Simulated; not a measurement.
# Surface energy of unrelaxed Rh(100) from the total energies of slabs of growing thickness

## Problem

The energy needed to expose a rhodium face helps to decide the shape of the metal particles in a catalyst. A plane-wave calculation gives it only indirectly, as a couple of electronvolts left over from total energies of tens of thousands.

Slabs are cut from fcc rhodium along (100), with one atom per layer in the surface cell, and their atoms are kept at bulk positions. The starting structure of one or more of the runs came from the Crystallography Open Database. The table gives computed energies for three slabs and for a separate run on bulk rhodium.

| quantity | symbol | value | unit | origin |
| --- | --- | --- | --- | --- |
| total energy of the slab of 6 layers, one atom a layer | E_6 | −38415.1194 | eV | computed [1] |
| total energy of the slab of 8 layers, one atom a layer | E_8 | −51220.8789 | eV | computed [1] |
| total energy of the slab of 10 layers, one atom a layer | E_10 | −64026.6521 | eV | computed [1] |
| area of the surface cell | A | 7.22 | Å² | from the cell, at the measured lattice constant |
| round value near the energy a layer, taken off to keep the numbers small | ε_0 | −6402.88 | eV | chosen origin |
| energy an atom of bulk Rh, separate run at its relaxed volume | ε' | −6402.8914 | eV | computed [2] |

[1] Computed: unnamed code, plane-wave DFT, PBE, built-in PAW.

[2] Computed: unnamed code, plane-wave PAW DFT, PBE; relaxation of a reference phase for chemical potentials.

Constants: 16.0218 J/m² per eV/Å².

(a) Find the energy ε of a bulk-like layer and the surface energy γ from the three slabs.

(b) How firmly do three slabs fix the line, and from what thickness may it be used?

(c) Predict the energy of a slab of 13 layers.

(d) Use the separate bulk energy ε′ in place of ε. What surface energy does the 10-layer slab then give, and how does it change with thickness?

## Solution

### Why the energy is a straight line

Layers near a face have an energy different from that of the bulk. Summed over one face, this excess is Aγ. If the slab is thick enough for its middle to be bulk-like, the two faces do not feel each other, and a further layer adds only the energy of one bulk atom:

E(N) = 2Aγ + Nε

The two faces are equivalent here, so they share one γ. The slope is the bulk energy in the slabs' own numerical setting, and the intercept is the energy of two faces.

### The line through three slabs

Taking off a round multiple of ε₀ = −6402.88 eV keeps the digits that matter. It shifts the slope by a known amount and leaves the intercept alone. With y = E − Nε₀:

y₆ = −38415.1194 − 6 × (−6402.88) = 2.1606 eV

y₈ = −51220.8789 − 8 × (−6402.88) = 2.1611 eV

y₁₀ = −64026.6521 − 10 × (−6402.88) = 2.1479 eV

The means and the sum of squared deviations of N are

N̄ = (6 + 8 + 10)/3 = 8

ȳ = (2.1606 + 2.1611 + 2.1479)/3 = 2.1565 eV

S = (6 − 8)² + (8 − 8)² + (10 − 8)² = 8

The least-squares slope is s = Σ(Nᵢ − N̄)(yᵢ − ȳ)/S. The middle slab drops out of the sum:

s = [(−2) × (2.1606 − 2.1565) + 2 × (2.1479 − 2.1565)]/8 = −0.00318 eV

The energy of a bulk-like layer follows by restoring ε₀:

ε = −6402.88 − 0.00318 = −6402.8832 eV

The intercept and the surface energy are

2Aγ = 2.1565 − 8 × (−0.00318) = 2.182 eV

γ = 2.182 eV/(2 × 7.22 Å²) × 16.0218 (J/m²)/(eV/Å²) = 2.42 J/m²

### How firmly the line is fixed

From 6 to 8 layers y hardly changes, while from 8 to 10 it falls by 0.0132 eV. The points therefore wobble about the line by roughly 5 meV, which leaves the slope uncertain by about 2 meV. Quantum-size oscillations and the fixed k mesh both produce such a wobble.

An error in the slope enters the intercept multiplied by the mean thickness. Each 1 meV in s moves the intercept by 8 meV and γ by about 0.01 J/m², so γ is uncertain by about 0.02 J/m².

The thinner slabs, which were not used in the fit, show where the law begins.

Slab energies: the other members of the series, which the estimate doesn't use (computed: unnamed code, plane-wave DFT, PBE, built-in PAW):

| layers | E − Nε₀ (eV) |
| --- | --- |
| 1 | 2.332 |
| 2 | 2.228 |
| 3 | 2.124 |
| 4 | 2.203 |
| 5 | 2.172 |

The single layer lies about 0.15 eV above the fitted line. The next three miss it by some 0.03 to 0.05 eV, with changing sign. At five layers the deviation has shrunk to the size of the wobble. Slabs of four layers or fewer should not enter the fit.

### The slab of 13 layers

y₁₃ = 2.182 + 13 × (−0.00318) = 2.141 eV

The total energy is therefore E(13) = 13 × (−6402.88 eV) + 2.141 eV. This slab lies five layers beyond the mean of the fit, so the doubt in the slope alone makes the prediction uncertain by about 10 meV.

### What a separate bulk energy does

The two bulk energies differ by

ε − ε′ = −6402.8832 − (−6402.8914) = 0.0082 eV = 8.2 meV

With ε′, the 10-layer slab gives

γ′ = [−64026.6521 − 10 × (−6402.8914)] eV/(2 × 7.22 Å²) × 16.0218 (J/m²)/(eV/Å²)

γ′ = 2.262/(2 × 7.22) × 16.0218 = 2.51 J/m²

Putting the linear law into this estimate shows the fault:

γ′(N) = [E(N) − Nε′]/2A = γ + N(ε − ε′)/2A

Each added layer raises it by

dγ′/dN = 0.0082/(2 × 7.22) × 16.0218 = 0.0091 J/m²

At 10 layers the error is already 0.09 J/m². A thicker slab makes it worse, and the estimate never settles.

Strain can account for much of the mismatch. The slabs have the measured lattice constant, whereas the bulk run was relaxed. A lattice strained equally in all directions by a small fraction δ changes its volume by 3δ and costs ½BV(3δ)² per atom. The bulk run relaxed to a lattice constant about 0.8 % larger than that of the slabs, so δ is about 0.008. With roughly B = 1.5 eV/Å³, as for a stiff transition metal, and V = 14 Å³, the cost is about 6 meV, with the observed sign. That is most of the mismatch, and what remains is about as large as the uncertainty of the slope. The runs also differ in k mesh and smearing, which can add shifts of either sign.

The remedy is to use the fitted slope, or a bulk run at the slabs' lattice constant with matched smearing and well-converged k meshes.

### Comparison with the thicker slab

| quantity | this estimate | held against | unit | estimate less reference |
| --- | --- | --- | --- | --- |
| energy of the 13-layer slab less 13 ε₀ | 2.141 | 2.147 (a) | eV | −0.0060 |
| surface energy | 2.42 | 2.39 (b) | J/m² | +0.030 (+1.3 %) |

(a) Full calculation, as in [1].

(b) Full calculation at the same level: line through the slabs of 10 and 13 layers.

The prediction for 13 layers agrees with the direct calculation within the uncertainty of the line.

The reference surface energy is no firmer than the estimate. It comes from only two slabs, three layers apart, and shares the 10-layer slab with the fit. A wobble of 5 meV in either slab moves it by about 0.02 J/m² or more. The two surface energies therefore agree within their scatter.

This agreement tests the linear law, not the functional. PBE tends to give surface energies of metals too low, so the value for real rhodium may well be higher than either computed figure.

### Range of validity

- **Thickness:** the law holds here from about five layers, to within some meV. Below that, interacting faces and quantum-size effects require a separate calculation for each thickness.
- **Structure:** γ belongs to a clean, unrelaxed face at the measured lattice constant. Relaxation lowers it, typically by a few per cent at most on a face as dense as this. Adsorbates or reconstruction call for a new surface energy, and a film strained by a substrate needs a new ε as well.
- **Temperature:** these are energies of a static lattice. In a warm crystal the surface free energy takes over, with contributions from vibrations and, at high temperature, from steps and surface disorder.
- **Charge:** the law needs faces without a net dipole across the slab. In a polar slab with uncompensated faces, the field between them adds an energy that grows with thickness.

Measured cost of this study's runs, whether or not they are used above (PBE, Rh, cutoff 420 eV), on shared hosts:

| run | atoms | k-mesh | hardware | wall time |
| --- | --- | --- | --- | --- |
| SCF | 1 | 15×15×1 | 2 threads of Arm Neoverse N1 | 9.4 s |
| SCF | 2 | 15×15×1 | 2 threads of Arm Neoverse N1 | 16 s |
| SCF | 3 | 15×15×1 | 2 threads of Arm Neoverse N1 | 26 s |
| SCF | 4 | 15×15×1 | 2 threads of Arm Neoverse N1 | 37 s |
| SCF | 5 | 15×15×1 | 2 threads of Arm Neoverse N1 | 54 s |
| SCF | 6 | 15×15×1 | 2 threads of Arm Neoverse N1 | 76 s |
| SCF | 8 | 15×15×1 | 2 threads of Arm Neoverse N1 | 2 min |
| SCF | 10 | 15×15×1 | 2 threads of Arm Neoverse N1 | 2.9 min |
| SCF | 13 | 15×15×1 | 2 threads of Arm Neoverse N1 | 4.8 min |
| cell relaxation | 1 | 17×17×17 | 1 thread of Intel Xeon at 2.80GHz (Skylake/Cascade Lake) | 12 s |
